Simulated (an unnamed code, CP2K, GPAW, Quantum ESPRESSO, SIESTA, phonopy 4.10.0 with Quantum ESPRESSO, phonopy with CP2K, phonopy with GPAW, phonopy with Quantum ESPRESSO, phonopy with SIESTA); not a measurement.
# SrCl2 (Fm-3m): frozen phonons in the unit cell

Wanted: relaxed cell and Γ modes of SrCl2 (Fm-3m), from more than one program.

Calculated with Quantum ESPRESSO 7.5; DFT PBE, scalar-relativistic, plane waves, SSSP efficiency pseudopotentials (first level).

### Step 1. Starting point

It takes space group Fm-3m (No. 225, cubic). The conventional cell has a = 6.977 Å, b = 6.977 Å, c = 6.977 Å, α = 90.00°, β = 90.00°, γ = 90.00°. Nearest to Sr lie 8 Cl at 3.02 Å. Nearest to Cl lie 4 Sr at 3.02 Å. Farther neighbours and most contacts between anions are not listed.

### Step 2. A first look

A cheap run with smearing and empty bands tells whether the crystal has a gap, which sets the smearing width and the k meshes later on.

This step: DFT PBE, scalar-relativistic, plane waves, PAW; PAW set soft_1 (unnamed code).

File input.yaml:

```yaml
crystal:
  lattice:
    - [-3.48835, 0.0, 3.48835]
    - [0.0, 3.48835, 3.48835]
    - [-3.48835, 3.48835, 0.0]
  atoms:
    - { symbol: Sr, position: [0.0, 0.0, 0.0] }
    - { symbol: Cl, position: [0.75, 0.75, 0.75] }
    - { symbol: Cl, position: [0.25, 0.25, 0.25] }
kpoints:
  mp_grid: { grid: [4, 4, 4] }
hamiltonian:
  xc: pbe
  pseudopotentials: { kind: paw, paw: { folder: soft_1 } }
scf:
  occupations: { method: gaussian, width: 0.1 }
output:
  forces: true
  stress: true
  eigenvalues: true
```

The run is started by

```
dft run input.yaml --threads 4 --pin off --max-ram 9216MiB --backend cpu --events-out ev --progress --plain --runs-dir out
```

Numbers of over 12 decimals in the logs are rounded to 6 here.

What it wrote:

```text
Engine: dft, aarch64-unknown-linux-gnu
Pseudopotentials: kind: paw
Pseudopotential: Sr, paw, valence charge 10, recommended cutoff 420 eV (normal), soft_1/Sr.paw
Pseudopotential: Cl, paw, valence charge 7, recommended cutoff 420 eV (normal), soft_1/Cl.paw
Functional definition: PBE
  parameter kappa = 0.804
  parameter beta = 0.066725
  exchange = pbe_x(kappa = kappa, mu = beta*pi^2/3)
  correlation = pbe_c(beta = beta)
Crystal: 3 atoms, lattice volume = 84.897 Å³
Basis set: ecut = 420 eV, 1639 PW (Γ), exchange–correlation on 72×72×72 points (8 copies of the dense FFT grid, shifted against one another)
Bands: 16, of which v1, the nominal top of the filled ones, is band 12 counted from 1 (11 counted from 0)
Symmetry: 48 space group operations
Space group: Fm-3m (ITA 225), of the structure as read, at distance tolerance 4.4e-5 Å
k-points: 8 of 64
Non-local potential: Sr, projectors of the file, l = 0: 3, l = 1: 2, l = 2: 2
[...]
E_ewald      = -1278.767635
  E_smearing   = -0.000000  (= −TS)
  E_closure    = -0.000000  (closes the sum)
  Σ components = -5710.745915   (vs F -5710.745915, Δ=0.00e0)
--- Forces (eV/Å), atoms counted from 1 ---
  atom   1  Sr     0.00000000     0.00000000    -0.00000000
  atom   2  Cl    -0.00000000     0.00000000     0.00000000
  atom   3  Cl    -0.00000000    -0.00000000    -0.00000000
  max |Σ_I F_I| component: 1.16e-18 eV/Å
--- Stress (GPa, compression-positive) ---
        0.993127      -0.000000      -0.000000
       -0.000000       0.993127      -0.000000
        0.000000       0.000000       0.993127
  P = ⅓ Tr σ = 0.9931 GPa (9.931 kbar)
--- Band table (eV; the first three rows and the last of 8) ---
  k-point 0: bands = [... 8 lower, 0.9880, 2.7718, 2.7718, 2.7718, 8.4498, 9.2088, 9.2088, 12.0783]
  k-point 1: bands = [... 8 lower, 1.3531, 2.1884, 2.4683, 2.4683, 9.5597, 9.5975, 9.5975, 10.8829]
  k-point 2: bands = [... 8 lower, 1.6147, 1.7919, 2.0626, 2.0626, 9.8314, 9.8314, 10.6327, 10.9538]
  k-point 7: bands = [... 8 lower, 1.8997, 1.8997, 2.7975, 3.0043, 9.3391, 10.1237, 10.3349, 10.3349]
[key lines of the parts left out:]
SCF converged after 8 iterations
Free energy (F): -5710.745915 eV
Fermi energy:    5.778995 eV
```

The job ended after 0.97 s (4 threads of Arm Neoverse V2, shared host; peak memory 0.31 GiB).

Worked out from the results:

```
pressure          : 0.9931 GPa
gap on the k-mesh : 5.344 eV
volume per atom   : 28.30 Å³
```

A gap of 5.3 eV opens on this mesh, so the crystal is taken as an insulator; the start stands at 0.99 GPa.

### Step 3. Relaxing the cell, Quantum ESPRESSO PBE

A level has its own equilibrium cell, which is sought here; levels that aren't relaxed below take the first one's cell. Plane waves with SSSP efficiency potentials: the basis doesn't move with the atoms and converges with the cutoff.

This step: DFT PBE, scalar-relativistic, plane waves, SSSP efficiency pseudopotentials (Quantum ESPRESSO 7.5).

File relax.py:

```python
import os
import numpy as np
from ase.io import read, write
from ase.calculators.espresso import Espresso, EspressoProfile
from ase.constraints import FixSymmetry
from ase.optimize import BFGS
from ase.filters import FrechetCellFilter

def calculator(label):
    return Espresso(profile=EspressoProfile(command='mpirun -n 4 pw.x -nk 4', pseudo_dir=os.path.abspath('pseudo')), directory=label,
                    pseudopotentials={'Sr': 'Sr.upf', 'Cl': 'Cl.upf'}, kpts=(6, 6, 6),
                    input_data=dict(ecutwfc=61.0, ecutrho=488.0, occupations='smearing', smearing='gaussian', degauss=0.002, conv_thr=1e-10,
                                    mixing_beta=0.7, electron_maxstep=200, tprnfor=True, tstress=True, disk_io='none'))

atoms = read('POSCAR')
atoms.set_constraint(FixSymmetry(atoms, symprec=1e-3))
atoms.calc = calculator('relax')
opt = BFGS(FrechetCellFilter(atoms), trajectory='relax.traj')
if not opt.run(fmax=0.002, steps=80):
    raise RuntimeError('relaxation not converged')
print('cell', atoms.cell.cellpar().round(4), 'volume per atom', round(atoms.get_volume() / len(atoms), 4))
```

File POSCAR:

```
Sr Cl
 1.0000000000000000
    -3.4883500000000001    0.0000000000000000    3.4883500000000001
     0.0000000000000000    3.4883500000000001    3.4883500000000001
    -3.4883500000000001    3.4883500000000001    0.0000000000000000
 Sr  Cl 
   1   2
Direct
 -0.0000000000000000  0.0000000000000000 -0.0000000000000000
  0.7500000000000000  0.7500000000000000  0.7500000000000000
  0.2500000000000000  0.2500000000000000  0.2500000000000000
```

The run is started by

```
python relax.py
```

What it wrote:

```text
[clock times left out]
Step          Energy          fmax
BFGS:    0    -1867.786909        0.170733
BFGS:    1    -1867.788108        0.154897
BFGS:    2    -1867.793824        0.004535
BFGS:    3    -1867.793832        0.000080
cell [ 4.9779  4.9779  4.9779 60.     60.     60.    ] volume per atom 29.0738
```

Hardware: 4 MPI ranks.

Relaxation path:

```tsv
step	energy less that of the first step (eV)	volume (Å³)
1	0.0000	84.90
2	-0.0012	85.10
3	-0.0069	87.16
4	-0.0069	87.22
```

```tsv
conventional cell, symmetrised	before	after	change
a (Å)	6.977	7.040	+0.9 %
b (Å)	6.977	7.040	+0.9 %
c (Å)	6.977	7.040	+0.9 %
volume (Å³/atom)	28.30	29.07	+2.7 %
```

Final coordinates:

```
Sr Cl
1.0
    -3.51991    0.00000    3.51991
     0.00000    3.51991    3.51991
    -3.51991    3.51991    0.00000
Sr Cl
1 2
Direct
  0.00000 0.00000 0.00000
  0.75000 0.75000 0.75000
  0.25000 0.25000 0.25000
```

Numbers from this step:

| Item | Value |
| --- | --- |
| volume per atom | 29.07 Å³ |

The cutoff is raised for this step, since the stress converges more slowly than the forces and a low one would shrink the cell.

### Step 4. Forces on displaced atoms, Quantum ESPRESSO PBE (own cell)

At the zone centre all cells move alike, so single atoms of the unit cell are moved, by 0.01 Å along the few directions that symmetry leaves unlike.

File forces.py:

```python
import os
import numpy as np
from ase.io import read, write
from ase.calculators.espresso import Espresso, EspressoProfile
from glob import glob

def calculator(label):
    return Espresso(profile=EspressoProfile(command='mpirun -n 4 pw.x -nk 4', pseudo_dir=os.path.abspath('pseudo')), directory=label,
                    pseudopotentials={'Sr': 'Sr.upf', 'Cl': 'Cl.upf'}, kpts=(6, 6, 6),
                    input_data=dict(ecutwfc=45.0, ecutrho=360.0, occupations='smearing', smearing='gaussian', degauss=0.002, conv_thr=1e-10,
                                    mixing_beta=0.7, electron_maxstep=200, tprnfor=True, tstress=False, disk_io='none'))

forces = []
for name in sorted(glob('POSCAR-*')):
    atoms = read(name, format='vasp')
    atoms.calc = calculator(name.replace('POSCAR', 'disp'))
    forces.append(atoms.get_forces())
    print(name, 'energy', round(atoms.get_potential_energy(), 6), 'eV  largest force', round(float(abs(forces[-1]).max()), 5), 'eV/A', flush=True)
np.save('forces.npy', np.array(forces))
```

File POSCAR:

```
Sr Cl
 1.0000000000000000
    -3.5199053000000000    0.0000000000000000    3.5199053000000005
     0.0000000000000000    3.5199052999999991    3.5199053000000005
    -3.5199053000000000    3.5199052999999987    0.0000000000000000
 Sr  Cl 
   1   2
Direct
  0.0000000000000000  0.0000000000000000  0.0000000000000000
  0.7500000000000000  0.7499999999999998  0.7500000000000000
  0.2500000000000001  0.2499999999999999  0.2500000000000000
```

File displace.py:

```python
import phonopy
from phonopy.interface.calculator import read_crystal_structure, write_supercells_with_displacements

cell, info = read_crystal_structure('POSCAR', interface_mode='vasp')
ph = phonopy.Phonopy(cell, supercell_matrix=[1, 1, 1], primitive_matrix='P')
ph.generate_displacements(distance=0.01)
write_supercells_with_displacements('vasp', ph.supercell, ph.supercells_with_displacements)
ph.save('phonopy_disp.yaml')
print(len(ph.supercells_with_displacements), 'displaced supercells of', len(ph.supercell), 'atoms')
```

The run is started by

```
python displace.py
python forces.py
```

What it wrote:

```text
POSCAR-001 energy -1867.790993 eV  largest force 0.01612 eV/A
POSCAR-002 energy -1867.790983 eV  largest force 0.01751 eV/A
```

The largest force components lie between 0.016 and 0.018 eV/Å. The forces are taken at 45 Ry, well under the cutoff of the relaxation, so they carry a larger basis error.

### Step 5. Force constants by phonopy, Quantum ESPRESSO PBE (own cell)

Forces over shifts give the constants, symmetry fills in the rest, and the drift of the forces is removed so that the acoustic modes vanish at Γ.

File phonons.py:

```python
import numpy as np
import phonopy

ph = phonopy.load('phonopy_disp.yaml', produce_fc=False, is_nac=False)
f = np.load('forces.npy')
ph.forces = f - f.mean(axis=1, keepdims=True)
ph.produce_force_constants()
ph.symmetrize_force_constants()
ph.run_qpoints([[0, 0, 0]])
print('THz', np.round(ph.qpoints.frequencies[0], 3))
ph.set_irreps([0, 0, 0], degeneracy_tolerance=0.05)
ph.show_irreps()
```

The run is started by

```
python phonons.py
```

What it wrote:

```text
THz [-0.     0.     0.     3.771  3.771  3.771  5.126  5.126  5.126]

-------------------------------
  Irreducible representations
-------------------------------
q-point: [0. 0. 0.]
Point group: m-3m
Point group at q-point: m-3m

Original rotation matrices:

     1         2         3         4         5         6
 --------  --------  --------  --------  --------  --------
  1  0  0  -1  0  0   1  1  1  -1 -1 -1   0  1  0   0 -1  0
  0  1  0   0 -1  0   0  0 -1   0  0  1   1  0  0  -1  0  0
  0  0  1   0  0 -1  -1  0  0   1  0  0  -1 -1 -1   1  1  1

     7         8         9        10        11        12
 --------  --------  --------  --------  --------  --------
  0  0 -1   0  0  1   0  0  1   0  0 -1  -1  0  0   1  0  0
  1  1  1  -1 -1 -1  -1 -1 -1   1  1  1   0 -1  0   0  1  0
  0 -1  0   0  1  0   1  0  0  -1  0  0   1  1  1  -1 -1 -1

    13        14        15        16        17        18
 --------  --------  --------  --------  --------  --------
 -1 -1 -1   1  1  1   0 -1  0   0  1  0   0  0  1   0  0 -1
  0  0  1   0  0 -1  -1  0  0   1  0  0   0  1  0   0 -1  0
  0  1  0   0 -1  0   0  0 -1   0  0  1  -1 -1 -1   1  1  1

    19        20        21        22        23        24
 --------  --------  --------  --------  --------  --------
 -1  0  0   1  0  0  -1 -1 -1   1  1  1   0 -1  0   0  1  0
  0  0 -1   0  0  1   1  0  0  -1  0  0   1  1  1  -1 -1 -1
  0 -1  0   0  1  0   0  0  1   0  0 -1  -1  0  0   1  0  0

    25        26        27        28        29        30
 --------  --------  --------  --------  --------  --------
  1  0  0  -1  0  0   1  1  1  -1 -1 -1   0  1  0   0 -1  0
 -1 -1 -1   1  1  1   0 -1  0   0  1  0   0  0  1   0  0 -1
  0  1  0   0 -1  0   0  0 -1   0  0  1   1  0  0  -1  0  0

    31        32        33        34        35        36
 --------  --------  --------  --------  --------  --------
  0  0 -1   0  0  1  -1 -1 -1   1  1  1   0 -1  0   0  1  0
[...]
37        38        39        40        41        42
 --------  --------  --------  --------  --------  --------
[...]
43        44        45        46        47        48
 --------  --------  --------  --------  --------  --------
[...]
Transformation matrix:

-0.500  0.000 -0.500
 0.000  0.500  0.500
 0.500  0.500  0.000

Rotation matrices after transformation matrix:

     E         i        C4        S4       C4^2       sgh
 --------  --------  --------  --------  --------  --------
[...]
C4        S4       C4^2       sgh       C2        sgd
 --------  --------  --------  --------  --------  --------
[...]
C4^2       sgh       C2        sgd       C3        S6
 --------  --------  --------  --------  --------  --------
[...]
C2        sgd       C3        S6        C4        S4
 --------  --------  --------  --------  --------  --------
[...]
C3        S6        C2        sgd       C3        S6
 --------  --------  --------  --------  --------  --------
[...]
C4        S4        C3        S6        C4        S4
 --------  --------  --------  --------  --------  --------
[...]
0  1  0   0 -1  0   0  0  1   0  0 -1   0  0  1   0  0 -1
  1  0  0  -1  0  0   1  0  0  -1  0  0   0 -1  0   0  1  0

    C3        S6        C2        sgd       C3        S6
 --------  --------  --------  --------  --------  --------
  0 -1  0   0  1  0  -1  0  0   1  0  0   0 -1  0   0  1  0
  0  0  1   0  0 -1   0  0  1   0  0 -1   0  0 -1   0  0  1
 -1  0  0   1  0  0   0  1  0   0 -1  0   1  0  0  -1  0  0

    C2        sgd       C3        S6        C4        S4
 --------  --------  --------  --------  --------  --------
 -1  0  0   1  0  0   0  1  0   0 -1  0   1  0  0  -1  0  0
  0  0 -1   0  0  1   0  0 -1   0  0  1   0  0 -1   0  0  1
  0 -1  0   0  1  0  -1  0  0   1  0  0   0  1  0   0 -1  0

Character table:

  1 (  -0.000): T1u
    ( 3,   0.0) ( 3, 180.0) ( 1,   0.0) ( 1, 180.0) ( 1, 180.0) ( 1,   0.0)
    ( 1,   0.0) ( 1, 180.0) ( 1, 180.0) ( 1,   0.0) ( 1, 180.0) ( 1,   0.0)
    ( 1, 180.0) ( 1,   0.0) ( 1, 180.0) ( 1,   0.0) ( 0,   0.0) ( 0,   0.0)
    ( 1, 180.0) ( 1,   0.0) ( 0,   0.0) ( 0,   0.0) ( 1,   0.0) ( 1, 180.0)
    ( 0,   0.0) ( 0,   0.0) ( 1, 180.0) ( 1,   0.0) ( 0,   0.0) ( 0,   0.0)
    ( 1,   0.0) ( 1, 180.0) ( 0,   0.0) ( 0,   0.0) ( 1,   0.0) ( 1, 180.0)
    ( 0,   0.0) ( 0,   0.0) ( 1, 180.0) ( 1,   0.0) ( 0,   0.0) ( 0,   0.0)
    ( 1, 180.0) ( 1,   0.0) ( 0,   0.0) ( 0,   0.0) ( 1,   0.0) ( 1, 180.0)

  4 (   3.771): T1u
    ( 3,   0.0) ( 3, 180.0) ( 1,   0.0) ( 1, 180.0) ( 1, 180.0) ( 1,   0.0)
    ( 1,   0.0) ( 1, 180.0) ( 1, 180.0) ( 1,   0.0) ( 1, 180.0) ( 1,   0.0)
    ( 1, 180.0) ( 1,   0.0) ( 1, 180.0) ( 1,   0.0) ( 0,   0.0) ( 0,   0.0)
    ( 1, 180.0) ( 1,   0.0) ( 0,   0.0) ( 0,   0.0) ( 1,   0.0) ( 1, 180.0)
    ( 0,   0.0) ( 0,   0.0) ( 1, 180.0) ( 1,   0.0) ( 0,   0.0) ( 0,   0.0)
    ( 1,   0.0) ( 1, 180.0) ( 0,   0.0) ( 0,   0.0) ( 1,   0.0) ( 1, 180.0)
    ( 0,   0.0) ( 0,   0.0) ( 1, 180.0) ( 1,   0.0) ( 0,   0.0) ( 0,   0.0)
    ( 1, 180.0) ( 1,   0.0) ( 0,   0.0) ( 0,   0.0) ( 1,   0.0) ( 1, 180.0)

  7 (   5.126): T2g
    ( 3,   0.0) ( 3,   0.0) ( 1, 180.0) ( 1, 180.0) ( 1, 180.0) ( 1, 180.0)
    ( 1, 180.0) ( 1, 180.0) ( 1, 180.0) ( 1, 180.0) ( 1,   0.0) ( 1,   0.0)
    ( 1, 180.0) ( 1, 180.0) ( 1,   0.0) ( 1,   0.0) ( 0,   0.0) ( 0,   0.0)
    ( 1,   0.0) ( 1,   0.0) ( 0,   0.0) ( 0,   0.0) ( 1, 180.0) ( 1, 180.0)
    ( 0,   0.0) ( 0,   0.0) ( 1,   0.0) ( 1,   0.0) ( 0,   0.0) ( 0,   0.0)
    ( 1, 180.0) ( 1, 180.0) ( 0,   0.0) ( 0,   0.0) ( 1, 180.0) ( 1, 180.0)
    ( 0,   0.0) ( 0,   0.0) ( 1,   0.0) ( 1,   0.0) ( 0,   0.0) ( 0,   0.0)
    ( 1,   0.0) ( 1,   0.0) ( 0,   0.0) ( 0,   0.0) ( 1, 180.0) ( 1, 180.0)
```

Numbers from this step:

```
highest optical zone-centre mode (no LO-TO term) : 171.0 cm⁻¹
lowest optical zone-centre mode                  : 125.8 cm⁻¹
```

No LO-TO term; unit eigenvectors of the mass-weighted matrix. The modes at Γ (shares of kinetic energy by element, %):

```tsv
mode	frequency (cm⁻¹)	symmetry	Sr %	Cl %
1	0.0	T1u	55	45
2	0.0	T1u	55	45
3	0.0	T1u	55	45
4	125.8	T1u	45	55
5	125.8	T1u	45	55
6	125.8	T1u	45	55
7	171.0	T2g	0	100
8	171.0	T2g	0	100
9	171.0	T2g	0	100
```

Displacements in mode 4 (125.8 cm⁻¹), the largest set to 1:
```
Sr1  0.81  0.15 -0.14
Cl2 -1.00 -0.18  0.17
Cl3 -1.00 -0.18  0.17
```

Displacements in mode 7 (171.0 cm⁻¹), the largest set to 1:
```
Sr1  0.00  0.00  0.00
Cl2  1.00 -0.02 -0.03
Cl3 -1.00  0.02  0.03
```

The lowest optical mode at Γ lies at 126 cm⁻¹.

### Step 6. Displaced cells, GPAW PBE

Plane waves don't move with the atoms and converge with the cutoff; the PAW setups add fixed atomic parts.

This step: DFT PBE, scalar-relativistic, plane waves, GPAW PAW setups (GPAW 26.7.0).

File forces.py:

```python
import os
import numpy as np
from ase.io import read, write
from gpaw import GPAW, PW, FermiDirac
from glob import glob
from ase.parallel import parprint, world

def calculator(label):
    return GPAW(mode=PW(600), xc='PBE', kpts={'size': (6, 6, 6), 'gamma': True}, occupations=FermiDirac(0.01),
                convergence={'forces': 1e-4, 'density': 1e-7}, maxiter=200, txt=label + '.txt')

forces = []
for name in sorted(glob('POSCAR-*')):
    atoms = read(name, format='vasp')
    atoms.calc = calculator(name.replace('POSCAR', 'disp'))
    forces.append(atoms.get_forces())
    parprint(name, 'energy', round(atoms.get_potential_energy(), 6), 'eV  largest force', round(float(abs(forces[-1]).max()), 5), 'eV/A', flush=True)
if world.rank == 0:
    np.save('forces.npy', np.array(forces))
```

POSCAR is that of step 4.

displace.py is that of step 4.

The run is started by

```
python displace.py
mpirun -n 4 gpaw python forces.py
```

What it wrote:

```text
POSCAR-001 energy -12.799365 eV  largest force 0.01667 eV/A
POSCAR-002 energy -12.799358 eV  largest force 0.01776 eV/A
```

Worked out from the results:

* net force left over, by displaced cell: 0, 0 eV/Å

The largest force components lie between 0.017 and 0.018 eV/Å.

[end of part 1 of 3]

[Host names and launcher messages were left out of these logs when they were recorded.]

[Logs are printed without paths, hosts, clocks, repeated set-up lines and the standing remarks that a program may print on its own settings, such as how far it seeks lower states.]

[Hosts, paths, dates, database ids (printed as entryN), source tags and the programs' standing remarks are cut or masked in the printed files.]
